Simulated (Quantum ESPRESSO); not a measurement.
# Magnetic state of CaMn2As2 from several starts

Does CaMn2As2 prefer parallel or opposed moments, or none?

Program: Quantum ESPRESSO 7.5. Level of theory: PBE; plane waves with GBRV 1.5 PBE potentials, no spin-orbit coupling. Results are calculated unless marked as measured.

### Step 1. Set-up

It takes space group P-3m1 (No. 164, trigonal). Conventional cell: a = 4.000 Å, b = 4.000 Å, c = 6.996 Å, α = 90.00°, β = 90.00°, γ = 120.00°. Nearest to Ca lie 6 As at 2.99 Å. Nearest to Mn lie 4 As at 2.41 to 2.44 Å. Nearest to As lie 4 Mn at 2.41 to 2.44 Å and 3 Ca at 2.99 Å. Farther neighbours are not listed.

The cell comes from Materials Project 2023-11-01, a database of computed structures, and need not be the stable phase.

### Step 2. Start 1: ferro ++

The signs are those of the starting moments on the seeded atoms, the atoms that are given a moment.

The input, pw.in:

```
&CONTROL
  calculation = 'scf'
  prefix = 'pwscf'
  outdir = './tmp'
  pseudo_dir = './pseudo'
  disk_io = 'nowf'
/
&SYSTEM
  ibrav = 0
  celldm(1) = 8
  nat = 5
  ntyp = 3
  ecutwfc = 40
  ecutrho = 280
  nbnd = 38
  occupations = 'smearing'
  smearing = 'fd'
  degauss = 0.00367493
  nspin = 2
  starting_magnetization(1) = 0
  starting_magnetization(2) = 0.2333
  starting_magnetization(3) = 0
/
&ELECTRONS
  conv_thr = 1d-08
  electron_maxstep = 150
  mixing_beta = 0.3
/
ATOMIC_SPECIES
Ca     40.0780 ca_pbe_v1.uspp.F.UPF
Mn     54.9380 mn_pbe_v1.5.uspp.F.UPF
As     74.9216 as_pbe_v1.uspp.F.UPF
CELL_PARAMETERS alat
   0.9449428353769    0.0000000000000    0.0000000000000
  -0.4724714177002    0.8183445005569    0.0000000000000
   0.0000000000000    0.0000000000000    1.6524556556542
ATOMIC_POSITIONS crystal
Ca      0.0000000000    0.0000000000    0.0000000000
Mn      0.3333333300    0.6666666700    0.6158690000
Mn      0.6666666700    0.3333333300    0.3841310000
As      0.6666666700    0.3333333300    0.7290990000
As      0.3333333300    0.6666666700    0.2709010000
K_POINTS automatic
10 10 6 0 0 0
```

Run with:

```console
> OMP_NUM_THREADS=1 mpirun -n 4 pw.x -nk 4 -in pw.in > pw.out
```

Log:

```text
Program PWSCF v.7.5 starts

     Message from routine setup:
     using ibrav=0 with symmetry is DISCOURAGED, use correct ibrav instead

     K-points division:     npool     =       4
     Subspace diagonalization in iterative solution of the eigenvalue problem:

     G-vector sticks info
     --------------------
     sticks:   dense  smooth     PW     G-vecs:    dense   smooth      PW
     Sum        1099     637    187                51725    22385    3623

     Using Slab Decomposition

     bravais-lattice index     =            0
     lattice parameter (alat)  =       8.0000  a.u.
     unit-cell volume          =     654.2466 (a.u.)^3
     number of atoms/cell      =            5
     number of atomic types    =            3
     number of electrons       =        50.00
     number of Kohn-Sham states=           38
     kinetic-energy cutoff     =      40.0000  Ry
     charge density cutoff     =     280.0000  Ry
     scf convergence threshold =      1.0E-08
     mixing beta               =       0.3000
     number of iterations used =            8  plain     mixing
     Exchange-correlation= SLA  PW   PBE  PBE
                           (   1   4   3   4   0   0   0)

     celldm(1)=   8.000000  celldm(2)=   0.000000  celldm(3)=   0.000000
     celldm(4)=   0.000000  celldm(5)=   0.000000  celldm(6)=   0.000000

     crystal axes: (cart. coord. in units of alat)
               a(1) = (   0.944943   0.000000   0.000000 )
               a(2) = (  -0.472471   0.818345   0.000000 )
               a(3) = (   0.000000   0.000000   1.652456 )

     reciprocal axes: (cart. coord. in units 2 pi/alat)
               b(1) = (  1.058265  0.610990 -0.000000 )
               b(2) = (  0.000000  1.221979  0.000000 )
               b(3) = (  0.000000 -0.000000  0.605160 )

     PseudoPot. # 1 for Ca read from file:
     ca_pbe_v1.uspp.F.UPF
     Pseudo is Ultrasoft + core correction, Zval = 10.0
     Generated by new atomic code, or converted to UPF format
     Using radial grid of  845 points,  6 beta functions with:
                l(1) =   0
                l(2) =   0
                l(3) =   1
                l(4) =   1
                l(5) =   2
                l(6) =   2
     Q(r) pseudized with  8 coefficients,  rinner =    1.500   1.500   1.500
                                                       1.500   1.500

     PseudoPot. # 2 for Mn read from file:
     mn_pbe_v1.5.uspp.F.UPF
     Pseudo is Ultrasoft + core correction, Zval = 15.0
     Generated by new atomic code, or converted to UPF format
     Using radial grid of  859 points,  6 beta functions with:
                l(1) =   0
                l(2) =   0
                l(3) =   1
                l(4) =   1
                l(5) =   2
                l(6) =   2
     Q(r) pseudized with  8 coefficients,  rinner =    0.950   0.950   0.950
                                                       0.950   0.950

     PseudoPot. # 3 for As read from file:
     as_pbe_v1.uspp.F.UPF
     Pseudo is Ultrasoft + core correction, Zval =  5.0
     Generated by new atomic code, or converted to UPF format
     Using radial grid of  875 points,  6 beta functions with:
                l(1) =   0
                l(2) =   0
                l(3) =   1
                l(4) =   1
                l(5) =   2
                l(6) =   2
     Q(r) pseudized with  8 coefficients,  rinner =    1.300   1.300   1.300
                                                       1.300   1.300

     atomic species   valence    mass     pseudopotential
     Ca               10.00    40.07800     Ca( 1.00)
     Mn               15.00    54.93800     Mn( 1.00)
     As                5.00    74.92160     As( 1.00)

     Starting magnetic structure
     atomic species   magnetization
     Ca              0.000
     Mn              0.233
     As              0.000

     12 Sym. Ops., with inversion, found

   Cartesian axes

     site n.     atom                  positions (alat units)
         1        Ca     tau(   1) = (   0.0000000   0.0000000   0.0000000  )
         2        Mn     tau(   2) = (  -0.0000000   0.5455630   1.0176962  )
         3        Mn     tau(   3) = (   0.4724714   0.2727815   0.6347594  )
         4        As     tau(   4) = (   0.4724714   0.2727815   1.2048038  )
         5        As     tau(   5) = (  -0.0000000   0.5455630   0.4476519  )

     number of k points=    72  Fermi-Dirac smearing, width (Ry)=  0.0037
                       cart. coord. in units 2pi/alat
        k(    1) = (   0.0000000   0.0000000   0.0000000), wk =   0.0016667
        k(    2) = (   0.0000000   0.0000000   0.1008600), wk =   0.0033333
        k(    3) = (   0.0000000   0.0000000   0.2017200), wk =   0.0033333
        k(    4) = (   0.0000000   0.0000000  -0.3025800), wk =   0.0016667
        k(    5) = (   0.0000000   0.1221979   0.0000000), wk =   0.0100000
        [... 67 further k-points ...]

     Dense  grid:    51725 G-vectors     FFT dimensions: (  45,  45,  72)

     Smooth grid:    22385 G-vectors     FFT dimensions: (  32,  32,  54)

     Check: negative core charge=   -0.000021
     Generating pointlists ...
     new r_m :   0.2911 (alat units)  2.3289 (a.u.) for type    1
     new r_m :   0.2351 (alat units)  1.8811 (a.u.) for type    2
     new r_m :   0.2351 (alat units)  1.8811 (a.u.) for type    3

     Initial potential from superposition of free atoms

     starting charge      48.9939, renormalised to      50.0000
     Starting wfcs are   44 randomized atomic wfcs

     Self-consistent Calculation

     iteration #  1     ecut=    40.00 Ry     beta= 0.30
     Davidson diagonalization with overlap
     ethr =  1.00E-02,  avg # of iterations =  2.8

     total energy              =    -577.77306013 Ry
     estimated scf accuracy    <       1.22488317 Ry

     total magnetization       =     5.51 Bohr mag/cell
     absolute magnetization    =     5.85 Bohr mag/cell

     iteration #  2     ecut=    40.00 Ry     beta= 0.30
     Davidson diagonalization with overlap
     ethr =  2.45E-03,  avg # of iterations =  2.2

     total energy              =    -577.87997650 Ry
     estimated scf accuracy    <       0.99819352 Ry

     total magnetization       =     5.09 Bohr mag/cell
     absolute magnetization    =     5.82 Bohr mag/cell

     iteration #  3     ecut=    40.00 Ry     beta= 0.30
     Davidson diagonalization with overlap
     ethr =  2.00E-03,  avg # of iterations =  1.2

     total energy              =    -578.02675521 Ry
     estimated scf accuracy    <       0.20944704 Ry

     total magnetization       =     5.72 Bohr mag/cell
     absolute magnetization    =     6.21 Bohr mag/cell

     [... further iterations left out ...]

     iteration # 11     ecut=    40.00 Ry     beta= 0.30
     Davidson diagonalization with overlap
     ethr =  2.35E-09,  avg # of iterations =  3.0

     total energy              =    -578.05665297 Ry
     estimated scf accuracy    <       0.00000056 Ry

     total magnetization       =     5.29 Bohr mag/cell
     absolute magnetization    =     5.91 Bohr mag/cell

     iteration # 12     ecut=    40.00 Ry     beta= 0.30
     Davidson diagonalization with overlap
     ethr =  1.12E-09,  avg # of iterations =  2.0

     total energy              =    -578.05665327 Ry
     estimated scf accuracy    <       0.00000005 Ry

     total magnetization       =     5.29 Bohr mag/cell
     absolute magnetization    =     5.91 Bohr mag/cell

     iteration # 13     ecut=    40.00 Ry     beta= 0.30
     Davidson diagonalization with overlap
     ethr =  9.82E-11,  avg # of iterations =  3.9

     total energy              =    -578.05665338 Ry
     estimated scf accuracy    <       0.00000003 Ry

     total magnetization       =     5.29 Bohr mag/cell
     absolute magnetization    =     5.91 Bohr mag/cell

     iteration # 14     ecut=    40.00 Ry     beta= 0.30
     Davidson diagonalization with overlap
     ethr =  5.14E-11,  avg # of iterations =  2.0

     Magnetic moment per site  (integrated on atomic sphere of radius R)
     atom   1 (R=0.291)  charge=  8.3978  magn= -0.0019
     atom   2 (R=0.235)  charge= 13.1005  magn=  2.5484
     atom   3 (R=0.235)  charge= 13.1005  magn=  2.5484
     atom   4 (R=0.235)  charge=  2.6791  magn= -0.0914
     atom   5 (R=0.235)  charge=  2.6791  magn= -0.0914

     End of self-consistent calculation

     Number of k-points >= 100: set verbosity='high' to print the bands.

     the Fermi energy is     9.8748 ev

!    total energy              =    -578.05665344 Ry
     estimated scf accuracy    <          2.1E-09 Ry
     smearing contrib. (-TS)   =      -0.00219125 Ry
     internal energy E=F+TS    =    -578.05446219 Ry

     The total energy is F=E-TS. E is the sum of the following terms:
     one-electron contribution =    -352.84068282 Ry
     hartree contribution      =     193.31888531 Ry
     xc contribution           =    -128.45817498 Ry
     ewald contribution        =    -290.07448969 Ry

     total magnetization       =     5.29 Bohr mag/cell
     absolute magnetization    =     5.91 Bohr mag/cell

     convergence has been achieved in  14 iterations

=------------------------------------------------------------------------------=
   JOB DONE.
=------------------------------------------------------------------------------=
```

It took 63 s on 4 MPI ranks of Intel Xeon 6975P-C (Granite Rapids), shared host; peak memory 0.68 GiB; 4.2 min of CPU time.

Spin moment in the atom's sphere by atom:

| atom | spin moment in the atom's sphere (μB) |
| --- | --- |
| Ca1 | 0.00 |
| Mn2 | 2.55 |
| Mn3 | 2.55 |
| As4 | -0.09 |
| As5 | -0.09 |

Numbers from this step:

| Item | Value |
| --- | --- |
| smearing term TS | 0.02981 eV |
| magnetization | 5.285 μB |
| absolute magnetization | 5.908 μB |
| final state | ferromagnetic |

Spin density in the ac plane at fractional y = 0.333, with atoms of Mn and As within 0.2 Å of it.

Ten even steps from '_' (-0.1 e/Å³) to '@' (4.0 e/Å³), each cell a mean:
```
____________________________
____________________________
____________________________
____________________________
____________________________
____________________________
____________________________
____________________________
____________________________
____________________________
____________________________
____________________________
________________..--..______
______________..==##==..____
______________::%%@@%%::____
______________..==##==..____
________________..::..______
____________________________
____________________________
____________________________
____________________________
____________________________
____________________________
____________________________
```
Columns run along a (4.0 Å), rows up along c (7.0 Å). Atoms in or near the plane, at fractional coordinates: Mn at (0.67, 0.38), As at (0.67, 0.73).

Valence density in the ac plane at fractional y = 0.333, with atoms of Mn and As within 0.2 Å of it. It is the smooth field of the valence electrons, not physical close to the nuclei.

Ten steps, logarithmic in the rise over the least value, from '_' (0 e/Å³) to '@' (17 e/Å³), each cell a mean:
```
____________________________
________________......______
____________....::::::....__
__________..::::::--::::::..
..______....::--::..::--::..
..______..::::::::==::::::::
..........::::::--++--::::::
..........::::::..::..::::::
............::::------::::..
............::::::::::::::..
..______......::::::::::....
__________....::------::....
..______....::==**##**==::..
....__......--**@@@@@@**--..
............--##@@@@@@##--..
............--**@@@@@@**--..
............::--++**++--::..
..............::::--::::....
............................
..........__________________
__....______________________
____________________________
____________________________
____..______________________
```
Columns run along a (4.0 Å), rows up along c (7.0 Å). Atoms in or near the plane, at fractional coordinates: Mn at (0.67, 0.38), As at (0.67, 0.73).

(Part 1 of 2 ends here.)

[Logs and program files are shortened in this print: banners, set-up blocks, solver, clock and traceback lines can be left out without a mark of their own.]

[Logs are printed without paths, hosts, clocks, repeated set-up lines and the standing remarks that a program may print on its own settings, such as how far it seeks lower states.]

[Hosts, paths, dates, database ids (printed as entryN), source tags and the programs' standing remarks are cut or masked in the printed files.]

[Where a cell is said to come from a database of computed structures, the database is the Materials Project.]
